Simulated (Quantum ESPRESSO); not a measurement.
# Angle-resolved view of the (001) face of hcp Zn (6-atom slab), part 4 of 6

How far below the vacuum do the levels of the (001) face of hcp Zn (6-atom slab) lie, and where along the normal do they sit?

Quantum ESPRESSO 7.5; DFT, PBEsol, plane waves, ultrasoft GBRV pseudopotentials, scalar-relativistic.

So far, work function, upper face (eV): step 5 (planar potential and vacuum level) 4.21.

### Step 6. Bands by layer

The bands are solved at chosen points on the fixed potential, and their plane-wave coefficients give each state's share by layer.

Input file bands.in:

```
&control
  calculation = 'bands'
  prefix = 'pes'
  outdir = './tmp'
  pseudo_dir = './pp'
  verbosity = 'high'
/
&system
  ibrav = 0
  nat = 6
  ntyp = 1
  ecutwfc = 40.0
  ecutrho = 200.0
  occupations = 'smearing'
  nbnd = 68
  smearing = 'fd'
  degauss = 0.00367
/
&electrons
  conv_thr = 3.6e-08
  mixing_beta = 0.3
  electron_maxstep = 120
  mixing_mode = 'local-TF'
  diago_full_acc = .true.
/
ATOMIC_SPECIES
Zn 65.3800 zn_pbesol_v1.uspp.F.UPF
CELL_PARAMETERS angstrom
 2.670000120 0.000000000 0.000000000
 -1.335000060 2.312286850 0.000000000
 0.000000000 0.000000000 25.415002210
ATOMIC_POSITIONS crystal
Zn 0.333333330 0.666666670 0.733498320
Zn 0.666666670 0.333333330 0.640074750
Zn 0.333333330 0.666666670 0.548849100
Zn 0.666666670 0.333333330 0.451150900
Zn 0.333333330 0.666666670 0.359925250
Zn 0.666666670 0.333333330 0.266501680
K_POINTS crystal
48
 0.33333333 0.33333333 0.00000000 1
 0.31666667 0.31666667 0.00000000 1
 0.30000000 0.30000000 0.00000000 1
 0.28333333 0.28333333 0.00000000 1
 0.26666667 0.26666667 0.00000000 1
 0.25000000 0.25000000 0.00000000 1
 ! [... 40 more points ...]
 0.36666667 0.26666667 0.00000000 1
 0.35000000 0.30000000 0.00000000 1
```

Launch:

```sh
$ OMP_NUM_THREADS=1 mpirun -n 4 pw.x -nk 4 -in bands.in > bands.out
```

The log of the run:

```text
[banner, memory and clock lines left out]
Program PWSCF v.7.5 starts

          URL

     Atomic positions and unit cell read from directory:
     ./tmp/pes.save/

     Message from routine setup:
     using ibrav=0 with symmetry is DISCOURAGED, use correct ibrav instead

     G-vector sticks info

     bravais-lattice index     =            0
     lattice parameter (alat)  =       5.0456  a.u.
     unit-cell volume          =    1058.8629 (a.u.)^3
     number of atoms/cell      =            6
     number of atomic types    =            1
     number of electrons       =       120.00
     number of Kohn-Sham states=           68
     kinetic-energy cutoff     =      40.0000  Ry
     charge density cutoff     =     200.0000  Ry
     Exchange-correlation= SLA  PW   PSX  PSC
                           (   1   4  10   8   0   0   0)

     celldm(1)=   5.045569  celldm(2)=   0.000000  celldm(3)=   0.000000
     celldm(4)=   0.000000  celldm(5)=   0.000000  celldm(6)=   0.000000

     crystal axes: (cart. coord. in units of alat)
               a(1) = (   1.000000   0.000000   0.000000 )
               a(2) = (  -0.500000   0.866025   0.000000 )
               a(3) = (   0.000000   0.000000   9.518727 )

     reciprocal axes: (cart. coord. in units 2 pi/alat)
               b(1) = (  1.000000  0.577351 -0.000000 )
               b(2) = (  0.000000  1.154701  0.000000 )
               b(3) = (  0.000000 -0.000000  0.105056 )

     PseudoPot. # 1 for Zn read from file:
     ./pp/zn_pbesol_v1.uspp.F.UPF
     Pseudo is Ultrasoft, Zval = 20.0
     Generated by new atomic code, or converted to UPF format
     Using radial grid of  943 points,  6 beta functions with:
                l(1) =   0
                l(2) =   0
                l(3) =   1
                l(4) =   1
                l(5) =   2
                l(6) =   2
     Q(r) pseudized with  8 coefficients,  rinner =    1.100   1.100   1.100
                                                       1.100   1.100

     atomic species   valence    mass     pseudopotential
     Zn               20.00    65.38000     Zn( 1.00)

     12 Sym. Ops., with inversion, found

                                    s                        frac. trans.

      isym =  1     identity

 cryst.   s( 1) = (     1          0          0      )
                  (     0          1          0      )
                  (     0          0          1      )

 cart.    s( 1) = (  1.0000000  0.0000000  0.0000000 )
                  (  0.0000000  1.0000000  0.0000000 )
                  (  0.0000000  0.0000000  1.0000000 )

      isym =  2     180 deg rotation - cart. axis [1,0,0]

 cryst.   s( 2) = (     1          0          0      )
                  (    -1         -1          0      )
                  (     0          0         -1      )

 cart.    s( 2) = (  1.0000000  0.0000000  0.0000000 )
                  (  0.0000000 -1.0000000  0.0000000 )
                  (  0.0000000  0.0000000 -1.0000000 )

      isym =  3     120 deg rotation - cryst. axis [0,0,1]

 cryst.   s( 3) = (     0          1          0      )
                  (    -1         -1          0      )
                  (     0          0          1      )

 cart.    s( 3) = ( -0.5000000 -0.8660258  0.0000000 )
                  (  0.8660250 -0.5000000  0.0000000 )
                  (  0.0000000  0.0000000  1.0000000 )

      isym =  4     120 deg rotation - cryst. axis [0,0,-1]

 cryst.   s( 4) = (    -1         -1          0      )
                  (     1          0          0      )
                  (     0          0          1      )

 cart.    s( 4) = ( -0.5000000  0.8660258  0.0000000 )
                  ( -0.8660250 -0.5000000  0.0000000 )
                  (  0.0000000  0.0000000  1.0000000 )

      isym =  5     180 deg rotation - cryst. axis [0,1,0]

 cryst.   s( 5) = (    -1         -1          0      )
[...]
cart.    s( 5) = ( -0.5000000 -0.8660258  0.0000000 )
[...]
isym =  6     180 deg rotation - cryst. axis [1,1,0]

 cryst.   s( 6) = (     0          1          0      )
[...]
cart.    s( 6) = ( -0.5000000  0.8660258  0.0000000 )
[...]
isym =  7     inversion

 cryst.   s( 7) = (    -1          0          0      )
[...]
cart.    s( 7) = ( -1.0000000  0.0000000  0.0000000 )
[...]
isym =  8     inv. 180 deg rotation - cart. axis [1,0,0]

 cryst.   s( 8) = (    -1          0          0      )
[...]
cart.    s( 8) = ( -1.0000000  0.0000000  0.0000000 )
[...]
isym =  9     inv. 120 deg rotation - cryst. axis [0,0,1]

 cryst.   s( 9) = (     0         -1          0      )
[...]
cart.    s( 9) = (  0.5000000  0.8660258  0.0000000 )
[...]
isym = 10     inv. 120 deg rotation - cryst. axis [0,0,-1]

 cryst.   s(10) = (     1          1          0      )
[...]
cart.    s(10) = (  0.5000000 -0.8660258  0.0000000 )
[...]
isym = 11     inv. 180 deg rotation - cryst. axis [0,1,0]

 cryst.   s(11) = (     1          1          0      )
                  (     0         -1          0      )
                  (     0          0          1      )

 cart.    s(11) = (  0.5000000  0.8660258  0.0000000 )
                  (  0.8660250 -0.5000000  0.0000000 )
                  (  0.0000000  0.0000000  1.0000000 )

      isym = 12     inv. 180 deg rotation - cryst. axis [1,1,0]

 cryst.   s(12) = (     0         -1          0      )
                  (    -1          0          0      )
                  (     0          0          1      )

 cart.    s(12) = (  0.5000000 -0.8660258  0.0000000 )
                  ( -0.8660250 -0.5000000  0.0000000 )
                  (  0.0000000  0.0000000  1.0000000 )

   Cartesian axes

     site n.     atom                  positions (alat units)
         1        Zn     tau(   1) = (  -0.0000000   0.5773500   6.9819703  )
         2        Zn     tau(   2) = (   0.5000000   0.2886750   6.0926968  )
         3        Zn     tau(   3) = (  -0.0000000   0.5773500   5.2243447  )
         4        Zn     tau(   4) = (   0.5000000   0.2886750   4.2943822  )
         5        Zn     tau(   5) = (  -0.0000000   0.5773500   3.4260302  )
         6        Zn     tau(   6) = (   0.5000000   0.2886750   2.5367567  )

   Crystallographic axes

     site n.     atom                  positions (cryst. coord.)
         1        Zn     tau(   1) = (  0.3333333  0.6666667  0.7334983  )
         2        Zn     tau(   2) = (  0.6666667  0.3333333  0.6400748  )
         3        Zn     tau(   3) = (  0.3333333  0.6666667  0.5488491  )
[...]
Dynamical RAM for           G-vectors:       3.17 MB

     Dynamical RAM for          h,s,v(r/c):       0.85 MB

     Dynamical RAM for          <psi|beta>:       0.11 MB

     Dynamical RAM for                 psi:       9.39 MB

     Dynamical RAM for                hpsi:       9.39 MB

     Dynamical RAM for                spsi:       9.39 MB

     Dynamical RAM for      wfcinit/wfcrot:       9.49 MB

     Dynamical RAM for           addusdens:      37.63 MB

     The potential is recalculated from file :
     ./tmp/pes.save/charge-density

     negative rho (up, down):  4.926E-04 0.000E+00
     Starting wfcs are   78 randomized atomic wfcs

     Band Structure Calculation
     Davidson diagonalization with overlap

     Computing kpt #:     1  of    12 on this pool

     Computing kpt #:     2  of    12 on this pool

     Computing kpt #:     3  of    12 on this pool

     Computing kpt #:     4  of    12 on this pool

     Computing kpt #:     5  of    12 on this pool

     Computing kpt #:     6  of    12 on this pool

     Computing kpt #:     7  of    12 on this pool

     Computing kpt #:     8  of    12 on this pool

     Computing kpt #:     9  of    12 on this pool

     Computing kpt #:    10  of    12 on this pool

     Computing kpt #:    11  of    12 on this pool

     Computing kpt #:    12  of    12 on this pool

     ethr =  3.00E-11,  avg # of iterations = 29.9

     End of band structure calculation

          k = 0.3333 0.5774 0.0000 (  4551 PWs)   bands (ev):

  -120.3185-120.3185-120.3110-120.3110-120.0561-120.0561 -74.6358 -74.6358
   -74.6353 -74.6353 -74.6342 -74.6342 -74.6284 -74.6272 -74.6272 -74.6271
   -74.6236 -74.6236 -74.3791 -74.3791 -74.3708 -74.3708 -74.3707 -74.3707
    -2.1081  -2.0291  -2.0143  -2.0143  -1.9661  -1.9661  -1.8288  -1.8288
    -1.8218  -1.8082  -1.8059  -1.6998  -1.6998  -1.5728  -1.5728  -1.5052
    -1.4586  -1.3891  -1.3638  -1.3638  -1.3599  -1.3551  -1.2196  -1.1846
    -1.1449  -1.1449  -1.0583  -1.0583  -0.9942  -0.9942   5.8483   5.8483
     6.0572   6.2109   6.2109   6.5464   7.0754   7.0754   7.5214   8.4329
     8.4567   8.4567   9.7120   9.7288

          k = 0.3167 0.5485 0.0000 (  4547 PWs)   bands (ev):

  -120.3185-120.3185-120.3110-120.3109-120.0561-120.0561 -74.6368 -74.6368
   -74.6344 -74.6343 -74.6341 -74.6340 -74.6289 -74.6282 -74.6267 -74.6259
   -74.6236 -74.6235 -74.3791 -74.3791 -74.3720 -74.3720 -74.3693 -74.3693
    -2.1144  -2.0619  -2.0252  -1.9972  -1.9731  -1.9598  -1.8555  -1.8494
    -1.8190  -1.8108  -1.7741  -1.6949  -1.6801  -1.5911  -1.5778  -1.4962
    -1.4495  -1.4029  -1.4017  -1.3831  -1.3243  -1.3184  -1.2134  -1.1804
    -1.1692  -1.1208  -1.0652  -1.0472  -0.9883  -0.9844   4.9875   5.3924
     6.2192   6.3011   6.5320   6.7609   6.9346   7.0837   7.9307   8.0541
     8.8090   8.8887   8.9271  10.0891

          k = 0.3000 0.5196 0.0000 (  4557 PWs)   bands (ev):

  -120.3185-120.3185-120.3110-120.3110-120.0561-120.0561 -74.6378 -74.6378
   -74.6345 -74.6345 -74.6329 -74.6327 -74.6294 -74.6288 -74.6258 -74.6247
   -74.6235 -74.6232 -74.3792 -74.3792 -74.3730 -74.3730 -74.3679 -74.3679
[...]
8.5098   9.2954   9.3436   9.5067

          k = 0.2833 0.4907 0.0000 (  4539 PWs)   bands (ev):

  -120.3186-120.3186-120.3111-120.3110-120.0562-120.0562 -74.6384 -74.6384
[...]
8.9505   9.1277   9.8934  10.0491

          k = 0.2667 0.4619 0.0000 (  4535 PWs)   bands (ev):

  -120.3187-120.3187-120.3112-120.3111-120.0563-120.0563 -74.6387 -74.6386
[...]
9.5658   9.7410  10.0674  10.5456

          k = 0.2500 0.4330 0.0000 (  4553 PWs)   bands (ev):

  -120.3188-120.3188-120.3113-120.3112-120.0564-120.0564 -74.6385 -74.6385
[...]
9.5625  10.2289  10.5014  10.8834

          k = 0.2333 0.4041 0.0000 (  4553 PWs)   bands (ev):

  -120.3190-120.3190-120.3115-120.3113-120.0565-120.0565 -74.6380 -74.6379
[...]
10.2737  10.3970  10.9964  11.2087

          k = 0.2167 0.3753 0.0000 (  4555 PWs)   bands (ev):

  -120.3191-120.3191-120.3117-120.3115-120.0567-120.0567 -74.6371 -74.6370
[...]
10.7682  11.0901  11.6794  11.7587

          k = 0.2000 0.3464 0.0000 (  4557 PWs)   bands (ev):

  -120.3193-120.3193-120.3119-120.3117-120.0569-120.0569 -74.6362 -74.6360
[...]
11.4933  11.6410  11.9036  12.5541

          k = 0.1833 0.3175 0.0000 (  4539 PWs)   bands (ev):

  -120.3196-120.3196-120.3121-120.3119-120.0571-120.0571 -74.6360 -74.6359
[...]
12.2731  12.3522  12.4842  12.5502

          k = 0.1667 0.2887 0.0000 (  4529 PWs)   bands (ev):

  -120.3198-120.3198-120.3124-120.3121-120.0574-120.0574 -74.6364 -74.6361
[...]
12.0667  12.9457  13.2612  13.4038

          k = 0.1500 0.2598 0.0000 (  4511 PWs)   bands (ev):

  -120.3200-120.3200-120.3126-120.3123-120.0576-120.0576 -74.6368 -74.6364
[...]
11.6271  13.1852  13.3249  13.9121

          k = 0.1333 0.2309 0.0000 (  4493 PWs)   bands (ev):

  -120.3203-120.3203-120.3129-120.3125-120.0578-120.0578 -74.6373 -74.6367
[...]
11.2315  12.8182  12.9517  14.9183

          k = 0.1167 0.2021 0.0000 (  4481 PWs)   bands (ev):

  -120.3205-120.3205-120.3131-120.3127-120.0581-120.0581 -74.6378 -74.6370
[...]
10.8814  12.4830  12.6134  15.0494

          k = 0.1000 0.1732 0.0000 (  4465 PWs)   bands (ev):

  -120.3207-120.3207-120.3133-120.3129-120.0583-120.0583 -74.6382 -74.6374
[...]
10.5774  12.1884  12.3170  14.7647

          k = 0.0833 0.1443 0.0000 (  4459 PWs)   bands (ev):

  -120.3209-120.3209-120.3135-120.3131-120.0585-120.0585 -74.6386 -74.6377
[...]
10.3199  11.9372  12.0647  14.5136

[...]
k = 0.4667 0.3464 0.0000 (  4538 PWs)   bands (ev):

  -120.3188-120.3188-120.3113-120.3112-120.0564-120.0564 -74.6432 -74.6431
[...]
8.4862   9.2342  10.4947  12.2096

          k = 0.4500 0.3753 0.0000 (  4557 PWs)   bands (ev):

  -120.3188-120.3188-120.3113-120.3112-120.0563-120.0563 -74.6428 -74.6427
[...]
8.6172   9.3383  10.6284  12.3076

          k = 0.4333 0.4041 0.0000 (  4551 PWs)   bands (ev):

  -120.3187-120.3187-120.3112-120.3111-120.0563-120.0563 -74.6422 -74.6421
[...]
8.8001   9.4837  10.8141  12.3442

          k = 0.4167 0.4330 0.0000 (  4549 PWs)   bands (ev):

  -120.3187-120.3187-120.3112-120.3111-120.0562-120.0562 -74.6414 -74.6413
[...]
9.0343   9.6679  11.0497  11.2143

          k = 0.4000 0.4619 0.0000 (  4531 PWs)   bands (ev):

  -120.3186-120.3186-120.3111-120.3110-120.0562-120.0562 -74.6404 -74.6404
[...]
9.3185   9.8303  10.1683  10.5623

          k = 0.3833 0.4907 0.0000 (  4553 PWs)   bands (ev):

  -120.3186-120.3186-120.3111-120.3110-120.0561-120.0561 -74.6394 -74.6393
[...]
8.9776   9.5129   9.6516  10.2108

          k = 0.3667 0.5196 0.0000 (  4547 PWs)   bands (ev):

  -120.3185-120.3185-120.3110-120.3110-120.0561-120.0561 -74.6382 -74.6382
[...]
5.4326   5.4331   6.2638   6.3118   7.5470   7.6256   7.9409   8.2890
     8.8486   9.0112   9.4161  10.0204

          k = 0.3500 0.5485 0.0000 (  4551 PWs)   bands (ev):

  -120.3185-120.3185-120.3110-120.3109-120.0561-120.0561 -74.6369 -74.6369
   -74.6345 -74.6343 -74.6341 -74.6340 -74.6289 -74.6283 -74.6265 -74.6260
   -74.6236 -74.6235 -74.3791 -74.3791 -74.3721 -74.3721 -74.3693 -74.3693
    -2.1162  -2.0672  -2.0242  -1.9946  -1.9785  -1.9606  -1.8622  -1.8572
    -1.8227  -1.8017  -1.7676  -1.6981  -1.6725  -1.5941  -1.5809  -1.4901
    -1.4459  -1.4117  -1.4099  -1.3823  -1.3147  -1.3082  -1.2112  -1.1791
    -1.1612  -1.1245  -1.0622  -1.0474  -0.9912  -0.9877   5.4444   5.4693
     5.8109   5.8936   6.6526   6.7623   6.9261   7.3643   7.7867   8.0079
     8.5332   9.2649   9.3004   9.3451

     XML data file, pseudopotentials, collected wavefunctions

                                        0.00s GPU  (     425 calls)
```

The job ended after 91 s (4 MPI ranks of Intel Xeon at 2.50GHz (Skylake/Cascade Lake), shared host).

A(k,E), total over k along the path and E. Zero: Fermi level.

Ten even steps from '_' (0.1 eV⁻¹) to '@' (25.2 eV⁻¹), each cell a mean:
```
__..__..________________________________________________..__
......____________________________________________________..
__..________________________________________________________
________________________________________________....____..__
....__________________________________________________..__..
..______________________________________________....______..
::________________________________________________________..
________________________________________________________....
____________________________________________________..__..__
______________________________________________..........____
________________________________________________......______
______________________________________________......________
____________________________________________________________
____________________________________________________________
____________________________________________________________
____________________________________________________________
____________________________________________________________
____________________________________________________________
____________________________________________________________
__________......__..__________....__................________
++++++++++++++++++++++******++++++++**##############****++++
%%%%%%%%######%%@@@@@@@@@@@@@@@@@@@@%%**++++======++**####%%
```
Columns: k along the path (Å⁻¹) from 0 to 3.71; rows upwards: E (eV) from -7.7 to 3.28.

A(k,E), top over k along the path and E. Zero: Fermi level.

Values in eV⁻¹, 12 rows by 16 columns, each cell a mean:
```
0.85 0.96 0.25 0.13 0.27 0.20 0.08 0.11 0.32 0.10 0.39 0.48 0.34 0.47 0.50 0.86
0.80 0.47 0.15 0.25 0.04 0.20 0.35 0.31 0.07 0.19 0.24 0.54 0.53 0.60 0.63 0.84
1.13 0.40 0.13 0.14 0.30 0.04 0.03 0.03 0.16 0.22 0.18 0.49 0.65 0.52 0.60 0.87
0.92 0.22 0.13 0.21 0.09 0.34 0.32 0.34 0.24 0.12 0.13 0.18 0.47 0.40 0.34 1.10
0.38 0.30 0.24 0.09 0.20 0.04 0.07 0.05 0.07 0.23 0.13 0.38 0.16 0.38 0.92 0.61
0.23 0.35 0.25 0.21 0.19 0.19 0.04 0.08 0.30 0.11 0.24 0.33 0.97 1.06 0.80 0.06
0.05 0.45 0.27 0.23 0.21 0.22 0.37 0.34 0.12 0.28 0.25 0.28 0.73 0.61 0.09 0.03
0.03 0.33 0.32 0.27 0.21 0.37 0.31 0.35 0.33 0.17 0.27 0.39 0.23 0.06 0.03 0.03
0.04 0.15 0.44 0.25 0.31 0.10 0.17 0.12 0.17 0.31 0.33 0.44 0.07 0.05 0.04 0.04
0.08 0.10 0.50 0.43 0.28 0.41 0.35 0.39 0.34 0.33 0.45 0.34 0.10 0.10 0.09 0.08
0.47 0.59 0.74 1.06 0.91 0.81 0.75 0.76 0.87 0.91 1.17 1.24 1.41 1.15 0.62 0.47
6.44 6.31 6.17 6.32 6.78 7.13 7.29 7.23 7.02 6.77 6.12 5.41 5.16 5.44 6.16 6.46
```
Columns: k along the path (Å⁻¹) from 0 to 3.71; rows upwards: E (eV) from -7.7 to 3.28.

A(k,E), middle over k along the path and E. Zero: Fermi level.

Ten even steps from '_' (0.0 eV⁻¹) to '@' (8.9 eV⁻¹), each cell a mean:
```
__..__..____________________________________________________
......____________________________________________________..
____________________________________________________________
________________________________________________________..__
__..__________________________________________________..__..
....__________________________________________......________
::________________________________________________________::
________________________________________________________....
________________________________________________________..__
____________________________________________________....____
________________________________________________......______
______________________________________________......________
________________________________________________..__________
____________________________________________________________
____________________________________________________________
____________________________________________________________
____________________________________________________________
____________________________________________________________
____________________________________________________________
__________....________________________..____________________
------------====----====++====------==++++**********++==----
##########****##@@@@@@@@@@@@@@@@@@@@%%**++++++++++++****####
```
Columns: k along the path (Å⁻¹) from 0 to 3.71; rows upwards: E (eV) from -7.7 to 3.28.

(Part 4 of 6 ends here.)

[Logs are printed without paths, hosts, clocks, repeated set-up lines and the standing remarks that a program may print on its own settings, such as how far it seeks lower states.]

[Hosts, paths, dates, database ids (printed as entryN), source tags and the programs' standing remarks are cut or masked in the printed files.]

[Maps of the electrostatic potential energy from the unnamed code leave out the sawtooth potential of an applied field or a dipole correction, so their vacuum need not be flat; work functions include it.]
